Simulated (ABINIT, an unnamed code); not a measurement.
Two runs on Rb2H6Pt (Fm-3m).

```xyz
9
Lattice="0.0000 4.2608 4.2608 4.2608 0.0000 4.2608 4.2608 4.2608 0.0000" Properties=species:S:1:pos:R:3 pbc="T T T"
Rb    6.3912    6.3912    6.3912
Rb    2.1304    2.1304    2.1304
H     4.2608    4.2608    6.8795
H     4.2608    1.6421    4.2608
H     1.6421    4.2608    4.2608
H     4.2608    4.2608    1.6421
H     4.2608    6.8795    4.2608
H     6.8795    4.2608    4.2608
Pt    0.0000    0.0000    0.0000
```

The cell and positions are those that the Materials Project relaxed with its own functionals (PBE, PBE+U or r2SCAN), kept fixed. Spin-orbit coupling is left out unless a run names it.

The first (ABINIT, G0W0 on LDA, norm-conserving files, 2×2×2 mesh, 123 bands, screening to 114.3 eV, Godby-Needs plasmon pole) moved the gap on the mesh from 3.78 eV to 6.10 eV.

Q: What gap does the second give (unnamed code, G0W0 on LDA, norm-conserving files, 2×2×2 mesh, 123 bands, screening to 114.29 eV, Godby-Needs plasmon pole)?

6.21 eV, that is +0.11 eV from the first. The unnamed code solves the quasiparticle equation, where the first program linearises it; linearised, the unnamed code gives 6.224 eV. The starting gaps are 3.783 eV and 3.772 eV, so the corrections differ by +0.118 eV. No run here separates the causes.

In the G0W0 run levels were corrected at 2 k points alone, so a gap called «on the mesh» is the least over those, and an edge elsewhere would be missed.

The 2×2×2 mesh is coarse for this cell (its supercell is 12 Å along the shortest edge). The RPA ε∞ on it, from the LDA start, is 2.82; such meshes misread the long-range screening, most where the gap is narrow.

Wall times in the study that this comes from, which may hold more runs than are used here (LDA, Rb2H6Pt, 9 atoms), on shared hosts:

| program | run | k-mesh | cutoff | bands | empty bands | screening cutoff | frequencies | hardware | wall time |
| --- | --- | --- | --- | --- | --- | --- | --- | --- | --- |
| unnamed code | G0W0 | 2×2×2 | 925.2 eV | – | 102 | 114.3 eV | plasmon pole | 4 threads of Arm Neoverse V2 | 6.5 s |

Each time is that of one step. Some steps read the files of earlier runs, which need not all be listed here.

[Paths, hosts, dates, memory and timing lines, banners, echoed tables and standing remarks are left out of the program output.]

[Logs are printed without paths, hosts, clocks, repeated set-up lines and the standing remarks that a program may print on its own settings, such as how far it seeks lower states.]

[Runs of the session that timed out or met a known fault of the program may be left out.]

[Hosts, paths, dates, database ids (printed as entryN), source tags and the programs' standing remarks are cut or masked in the printed files.]

[G0W0 gaps are taken among the corrected bands and points alone; a level outside them can change the order at an edge.]

[Where the unnamed code stands beside ABINIT at settings called matched, ABINIT's density can come from a denser mesh and the files from another edition; pairs whose starting gaps differed by over 0.03 eV were left out, so agreement reads better than it is.]
